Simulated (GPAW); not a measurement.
Planning a run of GPAW 26.7.0 on CsH (Pm-3m). The input:

```python
import json
import numpy as np
from gpaw.mpi import world
from gpaw.response.g0w0 import G0W0

gw = G0W0('full.gpw',
    filename='gw',
    kpts=[0, 4, 9],
    bands=(3, 7),
    ecut=125,
    nbands=176,
    integrate_gamma='WS',
    ppa=True)
gw.calculate()
res = {mode: {k: v for k, v in r.items() if k != 'sigma_eskwn'}
       for mode, r in gw.all_results.items()}

if world.rank == 0:
    with open('result.json', 'w') as f:
        json.dump(res, f, default=lambda x: x.tolist())
```

```sh
mpirun -n 4 gpaw python run.py
```

The stored states that it reads are on a 4×4×4 mesh. The structure is cubic, space group Pm-3m (No. 221). The conventional cell has a = 3.818 Å, b = 3.818 Å, c = 3.818 Å, α = 90.00°, β = 90.00°, γ = 90.00°. Cs has 8 H at 3.31 Å nearest. Nearest to H lie 8 Cs at 3.31 Å. Farther neighbours are not listed.

Estimate wall time and host memory on 4 MPI ranks of Arm Neoverse V2, shared host.

It took 53 s; on shared hardware allow 27 s to 1.8 min. Peak host memory was 1.1 GiB.

The screening grows as filled bands × empty bands × pairs of k points, times the square of the screening basis for the matrix.

[Paths, hosts, dates, memory and timing lines, banners, echoed tables and standing remarks are left out of the program output.]

[Logs are printed without paths, hosts, clocks, repeated set-up lines and the standing remarks that a program may print on its own settings, such as how far it seeks lower states.]

[Runs of the session that timed out or met a known fault of the program may be left out.]

[Hosts, paths, dates, database ids (printed as entryN), source tags and the programs' standing remarks are cut or masked in the printed files.]
